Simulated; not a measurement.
# The gap of WO3 (P4/nmm): a ladder of methods and an error budget, part 2 of 2

Wanted: the gap of WO3 (P4/nmm) by functionals, hybrids and G0W0, carried to the basis limit, with what remains uncertain.

Density functionals, hybrids, G0W0, plane waves, PAW. Known limits of the many-body steps: not at the basis limit; no spin-orbit coupling; coarse k mesh.

So far. Step 9 (G0W0, 4×4×6 mesh, 1861 empty bands, screening to 380 …): Against the run with 4×4×6 mesh, 1114 empty bands, screening to 270 eV, hard PAW files, the gap moves by +0.04 eV.

The database entry behind the starting cell lists a temperature of 1200 K, so it need not match the best structure at ambient conditions.

In doubt: masses and optical values from hybrid runs of this build are listed as unsure (steps 11, 12), which bears on the screening that GW takes from such a start.

### 10. G0W0@LDA, 6×6×8 mesh, 289 empty bands, screening to 110 eV, hard PAW files

A second mesh at equal bands and cutoff isolates the sampling error. Bands and cutoff differ from the step before, so it is read against an earlier run that matches them.

Contents of input.yaml:

```yaml
crystal:
  lattice:
    - [5.3031, 0.0, 0.0]
    - [0.0, 5.3031, 0.0]
    - [0.0, 0.0, 3.9348]
  atoms:
    - { symbol: W, position: [0.5, 0.0, 0.9353061385] }
    - { symbol: W, position: [0.0, 0.5, 0.0646938615] }
    - { symbol: O, position: [0.25, 0.75, 0.0] }
    - { symbol: O, position: [0.75, 0.75, 0.0] }
    - { symbol: O, position: [0.75, 0.25, 0.0] }
    - { symbol: O, position: [0.25, 0.25, 0.0] }
    - { symbol: O, position: [0.5, 0.0, 0.4904064853] }
    - { symbol: O, position: [0.0, 0.5, 0.5095935147] }
kpoints:
  mp_grid: { grid: [6, 6, 8] }
hamiltonian:
  xc: lda
  pseudopotentials: { kind: paw, source: dft }
scf:
  occupations: { method: fixed }
gw:
  n_empty_bands: 289
  ecut_chi: 110.0
  qp_bands: [v2, c2]
  qp_kpoints: band_edges
  screening: { model: contour_deformation }
```

On the command line:

```sh
$ dft run input.yaml --threads 4 --pin off --max-ram 138240MiB --backend cuda --events-out ev --progress --plain --runs-dir out --devices 1 --max-vram 26GiB
```

Wall time 4.8 min (1 × NVIDIA H100 80GB HBM3 (shared by 3 runs) with 4 threads of AMD EPYC 7R13 (Zen 3), shared host); peak memory 4.4 GiB; 9.4 min of CPU time.

This step gave:

- bands summed: 335
- RPA ε∞ on this mesh (eigenvalues): 4.697, 8.127, 8.127
- plane waves in the screening matrix: 307
- G0W0 gap on the mesh: 1.503 eV
- k of the valence top: 0, 0, -0.5
- k of the conduction bottom: 0, 0, 0
- starting gap on the mesh: 0.5334 eV
- least direct G0W0 gap on the computed points: 1.511 eV

Against the run with 4×4×6 mesh, 289 empty bands, screening to 110 eV, hard PAW files, the gap moves by +0.02 eV.

### 11. G0W0@HSE06, 4×4×6 mesh, 658 empty bands, screening to 190 eV, hard PAW files

One-shot GW remembers its start. Another functional's orbitals and levels show by how much. Bands and cutoff differ from the step before, so it is read against an earlier run that matches them.

This step: G0W0 on HSE06, plane waves, PAW.

input.yaml: that of step 10 with these lines changed.

```diff
@@ -15,5 +15,5 @@
 kpoints:
-  mp_grid: { grid: [6, 6, 8] }
+  mp_grid: { grid: [4, 4, 6] }
 hamiltonian:
-  xc: lda
+  xc: hse06
   pseudopotentials: { kind: paw, source: dft }
@@ -22,4 +22,4 @@
 gw:
-  n_empty_bands: 289
-  ecut_chi: 110.0
+  n_empty_bands: 658
+  ecut_chi: 190.0
   qp_bands: [v2, c2]
```

It took 4.8 min on 1 × NVIDIA H100 80GB HBM3 (shared by 3 runs) with 4 threads; peak memory 6.4 GiB; 7.6 min of CPU time.

Numbers from this step:

```
bands summed                                 : 704
RPA ε∞ on this mesh (eigenvalues)            : 3.707, 5.344, 5.344
plane waves in the screening matrix          : 653
G0W0 gap on the mesh                         : 1.833 eV
k of the valence top                         : 0, 0, -0.5
k of the conduction bottom                   : 0, 0, 0
starting gap on the mesh                     : 1.769 eV
least direct G0W0 gap on the computed points : 1.842 eV
```

Against the run with 4×4×6 mesh, 658 empty bands, screening to 190 eV, hard PAW files on LDA, the gap moves by +0.30 eV, while the start moved by +1.25 eV.

### 12. G0W0@PBE0, 4×4×6 mesh, 658 empty bands, screening to 190 eV, hard PAW files

This step: G0W0 on PBE0, plane waves, PAW.

input.yaml: that of step 11 with these lines changed.

```diff
@@ -17,3 +17,3 @@
 hamiltonian:
-  xc: hse06
+  xc: pbe0
   pseudopotentials: { kind: paw, source: dft }
```

The job ended after 5.4 min (1 × NVIDIA H100 80GB HBM3 (shared by 3 runs) with 4 threads; peak memory 6.3 GiB; 9.1 min of CPU time).

Numbers from this step:

```
bands summed                                 : 704
RPA ε∞ on this mesh (eigenvalues)            : 3.502, 4.776, 4.776
plane waves in the screening matrix          : 653
G0W0 gap on the mesh                         : 2.049 eV
k of the valence top                         : 0, 0, -0.5
k of the conduction bottom                   : 0, 0, 0
starting gap on the mesh                     : 2.498 eV
least direct G0W0 gap on the computed points : 2.058 eV
```

Against the run with 4×4×6 mesh, 658 empty bands, screening to 190 eV, hard PAW files on HSE06, the gap moves by +0.22 eV, while the start moved by +0.73 eV.

### 13. The ladder

Times are wall times on 1 × NVIDIA H100 80GB HBM3 (shared by 3 runs) with 4 threads of AMD EPYC 7R13 (Zen 3), shared host, good to a factor of about two. G0W0 rows are gaps on the mesh, lowered by the amount that the mesh misses the start's edges, a rough step that assumes the same correction there.

| level | gap (eV) | least direct gap (eV) | time |
| --- | --- | --- | --- |
| LDA | 0.53 | 0.54 | 12 s |
| LDA+SOC | 0.49 | 0.49 | 5.6 s |
| HSE06 | 1.77 | 1.77 | 31 s |
| HSE06+SOC | 1.72 | 1.73 | 44 s |
| G0W0@LDA (289 empty bands, hard PAW) | 1.48 | - | 58 s |
| G0W0@LDA (658 empty bands, hard PAW) | 1.54 | - | 2.4 min |
| G0W0@LDA (1114 empty bands, hard PAW) | 1.59 | - | 5.6 min |
| G0W0@LDA (1861 empty bands, hard PAW) | 1.63 | - | 11 min |
| G0W0@LDA (289 empty bands, 6×6×8, hard PAW) | 1.50 | - | 4.8 min |
| G0W0@HSE06 (658 empty bands, hard PAW) | 1.83 | - | 4.8 min |
| G0W0@PBE0 (658 empty bands, hard PAW) | 2.05 | - | 5.4 min |

### 14. Adding up the best estimate

| term | eV | running total (eV) |
| --- | --- | --- |
| G0W0 on the mesh, top rung | 1.627 | 1.627 |
| to the limit, by a line in one over the bands through the two top rungs | +0.058 | 1.685 |
| shift on 6×6×8 less that on 4×4×6 | +0.014 | 1.698 |
| spin-orbit change, from LDA | −0.045 | 1.653 |

Changes that are not added in, each against a run with equal bands and cutoff:

| change | eV |
| --- | --- |
| start HSE06 | +0.30 |
| start PBE0 | +0.51 |

### 15. What came out

- LDA gap: 0.53 eV, indirect (only 8 meV under the direct gap)
- HSE06: 1.77 eV
- G0W0, top rung on the mesh: 1.63 eV
- best estimate, G0W0@LDA with spin-orbit change: 1.65 eV
- GW settings of the top rung: 4×4×6 mesh, 1861 empty bands, screening to 380 eV, hard PAW files
- known limits: one-shot GW, static lattice; coarse k mesh

In words: The best estimate for G0W0@LDA is 1.65 eV, indirect (only 8 meV under the direct gap) by LDA+SOC, against 0.49 eV at the start (both with spin-orbit coupling). The pair of rungs below gives a limit −0.01 eV away. Of the changes left open the largest, +0.51 eV, comes from starting at PBE0. Among the functionals HSE06 comes nearest: +0.07 eV from the estimate without its spin-orbit term (1.70 eV). All runs took 37 min, 96 % of it in G0W0. The 4×4×6 mesh is coarse for this cell (its supercell is 21 Å along the shortest edge). The RPA ε∞ on it, from the LDA start, is 4.70 and 9.30; such meshes misread the long-range screening, most where the gap is narrow.

[Paths, hosts, dates, memory and timing lines, banners, echoed tables and standing remarks are left out of the program output.]

[Logs are printed without paths, hosts, clocks, repeated set-up lines and the standing remarks that a program may print on its own settings, such as how far it seeks lower states.]

[Runs of the session that timed out or met a known fault of the program may be left out.]

[Cells called generated may have been cut or substituted from an entry of the Crystallography Open Database or the Materials Project.]

[Hosts, paths, dates, database ids (printed as entryN), source tags and the programs' standing remarks are cut or masked in the printed files.]
